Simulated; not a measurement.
## AlN (F-43m): V_N-V_Al, q = +2

One charge state (+2) of a complex in AlN (F-43m), run in a cell of 54 host atoms with 1 N and 1 Al taken out.

Main program and level: unnamed code; plane-wave PAW DFT, r2SCAN; relaxation and single points of a defect supercell at fixed charge in a uniform background.

### Step 1. Set-up

The cell holds 52 atoms: 26 Al and 26 N. Cell: a = 9.269 Å, b = 9.269 Å, c = 9.269 Å, α = 60.0°, β = 60.0°, γ = 60.0°. It derives from AlN (space group F-43m). Nearest the centre at fractional (0.375, 0.375, 0.542): Al27 at 2.38 Å, Al31 at 2.38 Å, Al43 at 2.38 Å, N12 at 2.38 Å, N24 at 2.38 Å, N28 at 2.38 Å, N16 at 3.23 Å, N10 at 3.23 Å. The cell carries charge +2.

Coordinates:

```xyz
52
Lattice="0.0000 6.5542 6.5542 6.5542 0.0000 6.5542 6.5542 6.5542 0.0000" Properties=species:S:1:pos:R:3 pbc="T T T"
Al    0.0000    0.0000    0.0000
N     1.0924    1.0924    1.0924
Al    2.1847    2.1847    0.0000
N     3.2771    3.2771    1.0924
Al    4.3695    4.3695    0.0000
N     5.4618    5.4618    1.0924
Al    2.1847    0.0000    2.1847
N     3.2771    1.0924    3.2771
Al    4.3695    2.1847    2.1847
N     5.4618    3.2771    3.2771
Al    6.5542    4.3695    2.1847
N     7.6466    5.4618    3.2771
Al    4.3695    0.0000    4.3695
N     5.4618    1.0924    5.4618
Al    6.5542    2.1847    4.3695
N     7.6466    3.2771    5.4618
Al    8.7389    4.3695    4.3695
N     9.8313    5.4618    5.4618
Al    0.0000    2.1847    2.1847
N     1.0924    3.2771    3.2771
Al    2.1847    4.3695    2.1847
N     3.2771    5.4618    3.2771
Al    4.3695    6.5542    2.1847
N     5.4618    7.6466    3.2771
Al    2.1847    2.1847    4.3695
N     3.2771    3.2771    5.4618
Al    4.3695    4.3695    4.3695
N     7.6466    7.6466    5.4618
Al    4.3695    2.1847    6.5542
N     5.4618    3.2771    7.6466
Al    6.5542    4.3695    6.5542
N     7.6466    5.4618    7.6466
Al    8.7389    6.5542    6.5542
N     9.8313    7.6466    7.6466
Al    0.0000    4.3695    4.3695
N     1.0924    5.4618    5.4618
Al    2.1847    6.5542    4.3695
N     3.2771    7.6466    5.4618
Al    4.3695    8.7389    4.3695
N     5.4618    9.8313    5.4618
Al    2.1847    4.3695    6.5542
N     3.2771    5.4618    7.6466
Al    4.3695    6.5542    6.5542
N     5.4618    7.6466    7.6466
Al    6.5542    8.7389    6.5542
N     7.6466    9.8313    7.6466
Al    4.3695    4.3695    8.7389
N     5.4618    5.4618    9.8313
Al    6.5542    6.5542    8.7389
N     7.6466    7.6466    9.8313
Al    8.7389    8.7389    8.7389
N     9.8313    9.8313    9.8313
```

The host's dielectric constants go in as inputs: 4.64 for the electrons alone, 8.51 with the ions, computed on the host (DFPT, PBEsol, on the r2SCAN cell), and a cell off the functional's own equilibrium shifts the ionic part.

The cell's shortest repeat is 9.3 Å.

Spin is on, and the cell's moment is fixed at 2 μB.

### Step 2. Relaxing the atoms, r2SCAN

Random displacements of about 0.05 Å break the site symmetry at the start, so that the relaxation can reach a distorted minimum if there is one. Forces are taken at one point at (¼, ¼, ¼). The cell holds 2 electrons fewer than the neutral one, with a uniform background that keeps it neutral on the whole. The moment is locked at 2 μB to get this spin state; other moments, where tried, are runs of their own.

File qp2_M2.relax/input.yaml:

```yaml
crystal:
  lattice:
    - [0.0, 6.55418986, 6.55418986]
    - [6.55418986, 0.0, 6.55418986]
    - [6.55418986, 6.55418986, 0.0]
  atoms:
    - { symbol: Al, position: [0.0, 0.0, 0.0] }
    - { symbol: "N", position: [0.08333333, 0.08333333, 0.08333333] }
    - { symbol: Al, position: [0.0, 0.0, 0.33333333] }
    - { symbol: "N", position: [0.08333333, 0.08333333, 0.41666667] }
    - { symbol: Al, position: [0.0, 0.0, 0.66666667] }
    - { symbol: "N", position: [0.08333333, 0.08333333, 0.75] }
    - { symbol: Al, position: [0.0, 0.33333333, 0.0] }
    - { symbol: "N", position: [0.08333333, 0.41666667, 0.08333333] }
    - { symbol: Al, position: [0.0, 0.33333333, 0.33333333] }
    - { symbol: "N", position: [0.08333333, 0.41666667, 0.41666667] }
    - { symbol: Al, position: [0.0, 0.33333333, 0.66666667] }
    - { symbol: "N", position: [0.08333333, 0.41666667, 0.75] }
    - { symbol: Al, position: [0.0, 0.66666667, 0.0] }
    - { symbol: "N", position: [0.08333333, 0.75, 0.08333333] }
    - { symbol: Al, position: [0.0, 0.66666667, 0.33333333] }
    - { symbol: "N", position: [0.08333333, 0.75, 0.41666667] }
    - { symbol: Al, position: [0.0, 0.66666667, 0.66666667] }
    - { symbol: "N", position: [0.08333333, 0.75, 0.75] }
    - { symbol: Al, position: [0.33333333, 0.0, 0.0] }
    - { symbol: "N", position: [0.41666667, 0.08333333, 0.08333333] }
    - { symbol: Al, position: [0.33333333, 0.0, 0.33333333] }
    - { symbol: "N", position: [0.41666667, 0.08333333, 0.41666667] }
    - { symbol: Al, position: [0.33333333, 0.0, 0.66666667] }
    - { symbol: "N", position: [0.41666667, 0.08333333, 0.75] }
    - { symbol: Al, position: [0.33333333, 0.33333333, 0.0] }
    - { symbol: "N", position: [0.41666667, 0.41666667, 0.08333333] }
    - { symbol: Al, position: [0.33333333, 0.33333333, 0.33333333] }
    - { symbol: "N", position: [0.41666667, 0.41666667, 0.75] }
    - { symbol: Al, position: [0.33333333, 0.66666667, 0.0] }
    - { symbol: "N", position: [0.41666667, 0.75, 0.08333333] }
    - { symbol: Al, position: [0.33333333, 0.66666667, 0.33333333] }
    - { symbol: "N", position: [0.41666667, 0.75, 0.41666667] }
    - { symbol: Al, position: [0.33333333, 0.66666667, 0.66666667] }
    - { symbol: "N", position: [0.41666667, 0.75, 0.75] }
    - { symbol: Al, position: [0.66666667, 0.0, 0.0] }
    - { symbol: "N", position: [0.75, 0.08333333, 0.08333333] }
    - { symbol: Al, position: [0.66666667, 0.0, 0.33333333] }
    - { symbol: "N", position: [0.75, 0.08333333, 0.41666667] }
    - { symbol: Al, position: [0.66666667, 0.0, 0.66666667] }
    - { symbol: "N", position: [0.75, 0.08333333, 0.75] }
    - { symbol: Al, position: [0.66666667, 0.33333333, 0.0] }
    - { symbol: "N", position: [0.75, 0.41666667, 0.08333333] }
    - { symbol: Al, position: [0.66666667, 0.33333333, 0.33333333] }
    - { symbol: "N", position: [0.75, 0.41666667, 0.41666667] }
    - { symbol: Al, position: [0.66666667, 0.33333333, 0.66666667] }
    - { symbol: "N", position: [0.75, 0.41666667, 0.75] }
    - { symbol: Al, position: [0.66666667, 0.66666667, 0.0] }
    - { symbol: "N", position: [0.75, 0.75, 0.08333333] }
    - { symbol: Al, position: [0.66666667, 0.66666667, 0.33333333] }
    - { symbol: "N", position: [0.75, 0.75, 0.41666667] }
    - { symbol: Al, position: [0.66666667, 0.66666667, 0.66666667] }
    - { symbol: "N", position: [0.75, 0.75, 0.75] }
  host:
    repeats: [3, 3, 3]
    atoms:
      - { symbol: Al, position: [0.0, 0.0, 0.0] }
      - { symbol: "N", position: [0.25, 0.25, 0.25] }
total_charge: 2
basis:
  ecutwfc: 500
  xc_grid: 2
hamiltonian:
  xc: r2scan
  pseudopotentials: { kind: paw, paw: { folder: soft_1 } }
kpoints:
  mp_grid: { grid: [1, 1, 1], shift: [0.25, 0.25, 0.25] }
magnetization:
  spin_polarized: true
  initial_magnetization: 2
  spin_locking: { lock_magnetization: hard }
scf:
  occupations: { method: fixed }
  max_iter: 80
output:
  forces: true
  charged_corrections:
    epsilon: 4.64
    static_epsilon: 8.51
    defect_position: [0.375, 0.375, 0.541667]
relax:
  f_tol: 0.02
  max_steps: 80
  random_displacement: { amplitude: 0.05, seed: 3568 }
checkpoint:
  write: "../qp2_M2.relax.run"
  compress: false
  write_wavefunctions: true
  write_every: 100000
```

Run with:

```console
$ dft run input.yaml --threads 4 --pin off --max-ram 7536MiB --backend cpu --events-out ev --progress --plain --runs-dir out
```

Numbers of over 12 decimals in the logs are rounded to 6 here.

What it wrote:

```text
[... repeated set-up lines and file paths are left out, and long positions are rounded to six places ...]
Warning: This run holds its total moment fixed (magnetization.spin_locking.lock_magnetization: hard) and mixes its density by anderson or broyden (scf.mixing.algorithm, typed or taken by auto). [...]
Engine: dft, aarch64-unknown-linux-gnu
Pseudopotentials: kind: paw
Pseudopotential: Al, paw, valence charge 3, recommended cutoff 500 eV (meta_gga), soft_1/Al.paw
Pseudopotential: N, paw, valence charge 5, recommended cutoff 500 eV (meta_gga), soft_1/N.paw
Functional definition: r2SCAN
  parameter k0 = 0.174
  parameter k1 = 0.065
  parameter a1 = 4.9479
  exchange = r2scan_x(k0 = k0, k1 = k1, a1 = a1)
  correlation = r2scan_c
Crystal: 52 atoms, lattice volume = 563.102 Å³
Basis set: ecut = 500 eV, 14331 PW (Γ), exchange–correlation on 144×144×144 points (8 copies of the dense FFT grid, shifted against one another)
Bands: 156, of which v1, the nominal top of the filled ones, is band 103 counted from 1 (102 counted from 0)
Symmetry: 1 space group operations
k-points: 1
Non-local potential: Al, projectors of the file, l = 0: 2, l = 1: 2, l = 2: 1
Non-local potential: N, projectors of the file, l = 0: 2, l = 1: 2, l = 2: 1
PAW form: soft (Blöchl's): semilocal exchange-correlation on the pseudo side does not see the compensation charge
PAW frozen core: Al, regenerated for the run's functional (the file was generated under x = pbe(κ = 0.804, μ = 0.219515), c = pbe(β = 0.066725))
PAW frozen core: N, regenerated for the run's functional (the file was generated under x = pbe(κ = 0.804, μ = 0.219515), c = pbe(β = 0.066725))
PAW one-centre angular grid: Al, 302 points (default); XC on 160 Gauss nodes
PAW one-centre angular grid: N, 302 points (default); XC on 160 Gauss nodes
Initial density: superposition of atomic densities (chi_scale 0.1, normalization cell, long waves kept (reshape's long-wave potential 0.13 eV rms))
Starting moments: Σ|m| = 2 μB on 52 of 52 sites
Initial wavefunctions: pseudopotential atomic-orbital guess
Functional: x = r2scan, c = r2scan; τ floored in thin density (d = 2e-4 eV/Å³)
SCF iter   1: F=—  HF=-24176.646052 eV  |F-HF|=—  |Δ(HF+E_count)|=         —  Δρ=7.37e-2 (↑7.23e-2 ↓7.37e-2)  dr2=1.52e2  dr2_τ=3.80e0  dr2_m=9.41e-1  M=2.000 μB ∫|m|=2.026 μB  β_m=1.20  ethr=3.10e-3  ⟨swp⟩=5.0  Hψ=1028  notcnv=0  defer=100
preconditioner: auto → Resta (q_TF=auto, 2.307 Å⁻¹)  ε∞=3.3  [insulator: Δε(μ)=1.071 eV  Ē_g=14.932 eV  n_scr=112 (ndim 8)  ℏωp=22.5 eV  f_vac=0.000  ε∞_Penn≈3.3]
spin=Collinear: Resta preconditioning applied to the charge; magnetization (m = ρ↑ − ρ↓) channel mixes plain (no charge-response kernel on spin).
SCF iter   2: F=—  HF=-24146.256289 eV  |F-HF|=—  |Δ(HF+E_count)|=    3.04e1  Δρ=3.66e-2 (↑3.66e-2 ↓3.63e-2)  dr2=4.11e1  dr2_τ=3.27e-1  dr2_m=5.48e-3  M=2.000 μB ∫|m|=2.246 μB  β_m=1.20  ethr=3.10e-3  ⟨swp⟩=3.0  Hψ=548  notcnv=0  defer=101  κ⁻¹=1.0e0(r=1)
SCF iter   3: F=—  HF=-24140.775122 eV  |F-HF|=—  |Δ(HF+E_count)|=    5.48e0  Δρ=1.90e-2 (↑1.85e-2 ↓1.90e-2)  dr2=5.55e0  dr2_τ=5.67e-2  dr2_m=2.06e-2  M=2.000 μB ∫|m|=2.623 μB  β_m=1.20  ethr=3.10e-3  ⟨swp⟩=3.0  Hψ=490  notcnv=0  defer=101  κ⁻¹=8.6e-2(r=2)
SCF iter   4: F=—  HF=-24141.130537 eV  |F-HF|=—  |Δ(HF+E_count)|=   3.55e-1  Δρ=1.37e-2 (↑1.34e-2 ↓1.37e-2)  dr2=2.33e0  dr2_τ=3.38e-2  dr2_m=1.82e-2  M=2.000 μB ∫|m|=3.098 μB  β_m=1.20  ethr=2.69e-3  ⟨swp⟩=2.0  Hψ=319  notcnv=0  defer=102  κ⁻¹=1.7e-2(r=3)
SCF iter   5: F=—  HF=-24141.447355 eV  |F-HF|=—  |Δ(HF+E_count)|=   3.17e-1  Δρ=7.05e-3 (↑6.49e-3 ↓7.05e-3)  dr2=7.70e-1  dr2_τ=1.11e-2  dr2_m=6.11e-3  M=2.000 μB ∫|m|=3.920 μB  β_m=1.20  ethr=1.13e-3  ⟨swp⟩=2.5  Hψ=433  notcnv=0  defer=102  κ⁻¹=7.2e-3(r=4)
SCF iter   6: F=—  HF=-24141.345345 eV  |F-HF|=—  |Δ(HF+E_count)|=   1.02e-1  Δρ=2.74e-3 (↑2.74e-3 ↓1.97e-3)  dr2=9.98e-2  dr2_τ=1.02e-2  dr2_m=1.33e-2  M=2.000 μB ∫|m|=4.161 μB  β_m=1.20  ethr=3.74e-4  ⟨swp⟩=3.0  Hψ=383  notcnv=0  defer=101  κ⁻¹=9.2e-4(r=5)
SCF iter   7: F=—  HF=-24141.551711 eV  |F-HF|=—  |Δ(HF+E_count)|=   2.06e-1  Δρ=7.72e-3 (↑1.20e-3 ↓7.72e-3)  dr2=8.24e-1  dr2_τ=7.65e-3  dr2_m=7.12e-2  M=2.000 μB ∫|m|=4.106 μB  β_m=1.20  ethr=4.84e-5  ⟨swp⟩=3.5  Hψ=538  notcnv=0  defer=102  κ⁻¹=9.2e-4(r=6)
SCF iter   8: F=—  HF=-24141.556761 eV  |F-HF|=—  |Δ(HF+E_count)|=   5.05e-3  Δρ=7.54e-3 (↑1.18e-3 ↓7.54e-3)  dr2=8.12e-1  dr2_τ=7.09e-3  dr2_m=6.53e-2  M=2.000 μB ∫|m|=4.105 μB  β_m=1.20  ethr=4.84e-5  ⟨swp⟩=1.5  Hψ=217  notcnv=0  defer=102  κ⁻¹=4.8e-6(r=7)
SCF iter   9: F=—  HF=-24141.539315 eV  |F-HF|=—  |Δ(HF+E_count)|=   1.74e-2  Δρ=5.86e-3 (↑1.14e-3 ↓5.86e-3)  dr2=5.26e-1  dr2_τ=4.04e-3  dr2_m=3.71e-2  M=2.000 μB ∫|m|=4.093 μB  β_m=1.20  ethr=4.84e-5  ⟨swp⟩=2.0  Hψ=401  notcnv=0  defer=102  κ⁻¹=3.4e-6(r=8)
SCF iter  10: F=—  HF=-24141.520651 eV  |F-HF|=—  |Δ(HF+E_count)|=   1.87e-2  Δρ=4.24e-3 (↑9.75e-4 ↓4.24e-3)  dr2=2.79e-1  dr2_τ=2.08e-3  dr2_m=1.92e-2  M=2.000 μB ∫|m|=4.083 μB  β_m=1.20  ethr=4.84e-5  ⟨swp⟩=2.0  Hψ=261  notcnv=0  defer=102  κ⁻¹=5.8e-6(r=8)
[...]
relax step   8: F+E_penalty+E_count = -24144.92380901 eV  Δ(F+E_penalty+E_count) = -6.877e-4 eV  max|allowed force component| = 6.318e-3 eV/Å  Δτ_max = 0.0071 Å  (9 SCF iters, accepted)
NSCF: frozen V_eff on 1 k-points
the band table was solved once a step of the walk had ended and its energy, with any forces and stress, was formed, with the checks that follow a solve (1872 applications of the Hamiltonian). They found nothing against the state; [...]
iter 1 solved again at ethr=2.10e-11 eV; its pass at ethr=3.10e-3 eV (dr2=4.33e-8 eV) is discarded
SCF iter   1: F=—  HF=-24144.923809 eV  |F-HF|=—  |Δ(HF+E_count)|=         —  Δρ=1.98e-6 (↑1.81e-6 ↓1.98e-6)  dr2=4.33e-8  dr2_τ=7.40e-10  dr2_m=1.12e-9  M=2.000 μB ∫|m|=2.291 μB  β_m=1.20  ethr=2.10e-11  ⟨swp⟩=1.0  Hψ=870  notcnv=0
SCF iter   2: F=-24144.923809 eV  HF=-24144.923809 eV  |F-HF|=2.72e-8  |Δ(HF+E_count)|=   2.44e-8  Δρ=1.38e-6 (↑1.35e-6 ↓1.38e-6)  dr2=2.41e-8  dr2_τ=3.20e-10  dr2_m=7.33e-11  M=2.000 μB ∫|m|=2.291 μB  ethr=2.10e-11  ⟨swp⟩=3.0  Hψ=638  notcnv=0
SCF 9 converged in 2 iterations: F = -24144.923809 eV  dr2 = 2.41e-8
NSCF: frozen V_eff on 1 k-points
the band table was solved once a step of the walk had ended and its energy, with any forces and stress, was formed, with the checks that follow a solve (1266 applications of the Hamiltonian). They found nothing against the state; [...]
SCF converged after 2 iterations
Stability not checked: this state was not tested for a lower state beside it, because the mixer in use, unlike msr1, does not test its closes by its own steps (another_mixer; see scf.mixing.algorithm and scf.lower_state_search)
Magnetization: 2.0000 μB (104.0000 up, 102.0000 down)
Absolute magnetization: 2.2946 μB (∫|ρ↑−ρ↓|, with the PAW one-centre terms)
Spin contamination: 0.0291 ħ² per cell (⟨S²⟩ above its minimum at these occupations)
Per-site moments (μB) at R_I (Å): [(2.688164057255532e-5, 0.778203), (-0.00156634, 0.773380), (-0.000179389, 0.773380), [... 49 left out ...]
Free energy (F): -24144.923809 eV
Harris-Foulkes:  -24144.923809 eV  (|F-HF|=2.72e-8)
Internal energy: -24144.923809 eV  (E = F + TS)
E sigma→0 (E₀):  -24144.923809 eV
Fermi energy:    6.701158 (↑ 6.425340, ↓ 6.701158) eV
--- Per-component energies (eV) ---
  E_band       = 198.022249
  E_kinetic    = 4074.752858
  E_local      = -6112.249243  (includes V_loc(G=0)·N_el)
  E_nonlocal   = 1134.754265
  E_hartree    = 2304.706146
  E_xc         = -2480.133311
  E_vxc        = -3031.540608  (∫ρ·V_xc dr)
  E_paw        = -15729.119551  (= ΣΔE_a)
  E_vpaw       = -639.220186  (= ΣTr[D̂ρ^β])
  E_aug_tail   = -0.000191  (compensation charges beyond the density's cutoff)
  E_vtau       = 162.112524  (kinetic-family band-sum trace: ∫τ·v_τ [+ j·A + Jᵃ·Aᵃ] dr)
  E_ewald      = -7335.303287
  E_core_change = -2.331495  (= ΣΔE_core)
  E_smearing   = -0.000000  (= −TS)
  E_closure    = -0.000000  (closes the sum)
  E_deformation_potential = 33.121952  (in the stress; not in F)
  Σ components = -24144.923809   (vs F -24144.923809, Δ=0.00e0)
--- Forces (eV/Å), atoms counted from 1 ---
  atom   1  Al    -0.00033696    -0.00046334    -0.00203054
  atom   2  N     -0.00009916    -0.00002042     0.00175576
  [... 9 atoms left out ...]
  atom  12  N     -0.00045191    -0.00086369     0.00018859
  [... 3 atoms left out ...]
  atom  16  N      0.00148515    -0.00033096     0.00206398
  [... 7 atoms left out ...]
  atom  24  N     -0.00144298    -0.00017408    -0.00083292
  [... 2 atoms left out ...]
  atom  27  Al     0.00011325    -0.00003338     0.00101949
  atom  28  N      0.00207279     0.00067566    -0.00031610
  [... 2 atoms left out ...]
  atom  31  Al    -0.00000068     0.00024696     0.00002673
  [... 1 atom left out ...]
  atom  33  Al     0.00033016    -0.00257618     0.00208855
  [... 5 atoms left out ...]
  atom  39  Al     0.00123958     0.00020032    -0.00128107
  [... 3 atoms left out ...]
  atom  43  Al     0.00049851     0.00036754    -0.00055848
  [... 1 atom left out ...]
  atom  45  Al    -0.00314148     0.00105523     0.00207368
  [... 7 atoms left out ...]
  max |Σ_I F_I| component: 1.88e-2 eV/Å
--- Charged-cell corrections in eV (Makov–Payne, q = +2.000 e, ε = 8.510) ---
  F (periodic)     = -24144.923809  (uncorrected; the corrections below are reported, never added to it)
  E_corr1          = +1.183667  (monopole, q²α_M/2εL)
  F Makov-Payne    = -24143.740142  (F + E_corr1; no measured alignment; for a localised charge, not one spread in a band: unchecked)
  no potential alignment in this run, which stands beside a crystal: run the host's input off dft write-host-input, and read the two finished runs by dft place-levels (neither reads a slab, a wire or a sheet, whose cell leaves a vacuum)
--- Band table (eV) ---
  k-point 0 ↑: bands = ["-9.4235", "-8.7570", "-8.4896", "-8.3381", [... 148 left out ...] "17.5884", "17.6481", "17.6528", "17.9464"]
  k-point 0 ↓: bands = ["-9.3785", "-8.7161", "-8.4774", "-8.2977", [... 148 left out ...] "17.6611", "17.6922", "17.7069", "18.0172"]
--- Relaxed structure (8 steps of the walk, 7 accepted, 0 SCFs on fresh bases) ---
  F+E_penalty+E_count = -24144.92380901 eV   max|allowed force component| = 6.318e-3 eV/Å
  atoms:
    - { symbol: Al, position: [0.000369, -0.000564, -0.000242] }
    - { symbol: N, position: [0.083688, 0.082741, 0.085287] }
    [... 9 atoms left out ...]
    - { symbol: N, position: [0.059407, 0.425971, 0.756997] }
    [... 3 atoms left out ...]
    - { symbol: N, position: [0.083313, 0.749452, 0.417760] }
    [... 7 atoms left out ...]
    - { symbol: N, position: [0.426879, 0.058549, 0.756968] }
    [... 2 atoms left out ...]
    - { symbol: Al, position: [0.317504, 0.316547, 0.320266] }
    - { symbol: N, position: [0.427874, 0.426938, 0.758989] }
    [... 2 atoms left out ...]
    - { symbol: Al, position: [0.317937, 0.712623, 0.319420] }
    [... 1 atom left out ...]
    - { symbol: Al, position: [0.330139, 0.669204, 0.668878] }
    [... 5 atoms left out ...]
    - { symbol: Al, position: [0.668805, 0.000155, 0.668504] }
    [... 3 atoms left out ...]
    - { symbol: Al, position: [0.713579, 0.316970, 0.319435] }
    [... 1 atom left out ...]
    - { symbol: Al, position: [0.670130, 0.329213, 0.668884] }
    [... 7 atoms left out ...]
```

Wall time 5.2 min (4 threads of Arm Neoverse N1, shared host); peak memory 1.7 GiB.

The steps of the relaxation:

| step | energy less that of the first step (eV) | largest force component (eV/Å) |
| --- | --- | --- |
| 1 | 0.0000 | 2.0348 |
| 2 | -2.2439 | 1.1196 |
| 3 | -3.2418 | 0.5324 |
| 4 | -3.3347 | 0.3850 |
| 5 | -3.4025 | 0.1292 |
| 6 | -3.4060 | 0.0457 |
| 7 | -3.4056 | 0.0558 |
| 8 | -3.4067 | 0.0063 |

Relaxation step 7 was tried and not accepted.

The atoms that moved most (Å, from the sites as typed, ahead of the random displacement, the mean shift of all atoms taken out):

| atom | dx | dy | dz | length |
| --- | --- | --- | --- | --- |
| Al27 | -0.197 | -0.197 | -0.218 | 0.354 |
| Al43 | -0.200 | 0.208 | 0.196 | 0.349 |
| Al31 | 0.208 | -0.200 | 0.197 | 0.349 |
| N28 | 0.124 | 0.124 | 0.137 | 0.223 |
| N12 | 0.105 | -0.119 | -0.100 | 0.187 |
| N24 | -0.119 | 0.105 | -0.099 | 0.187 |
| Al19 | 0.015 | -0.031 | 0.026 | 0.044 |
| Al7 | -0.031 | 0.015 | 0.026 | 0.044 |

The largest force component ends at 0.0063 eV/Å, within the tolerance of 0.02 eV/Å. The energy fell by 3.41 eV, counted from the randomly displaced start.

Neighbours of the ideal centre at the end:

| atom | distance (Å) |
| --- | --- |
| N12 | 2.547 |
| N24 | 2.552 |
| N28 | 2.593 |
| Al27 | 2.699 |
| Al31 | 2.703 |
| Al43 | 2.709 |
| N10 | 3.220 |
| N22 | 3.224 |
| N16 | 3.227 |
| N32 | 3.232 |
| N38 | 3.235 |
| Al17 | 3.236 |
| N44 | 3.236 |
| Al11 | 3.236 |
| Al23 | 3.240 |
| Al39 | 3.244 |

(Continued in part 2 of 2.)

[Logs are printed without paths, hosts, clocks, repeated set-up lines and the standing remarks that a program may print on its own settings, such as how far it seeks lower states.]

[Hosts, paths, dates, database ids (printed as entryN), source tags and the programs' standing remarks are cut or masked in the printed files.]

[A defect's name tells the site on which it was built; relaxed atoms can leave that site.]

[For some hosts the program warned that the k-mesh of the response run may be too coarse for force constants and the static dielectric constant; such warnings are not shown here.]
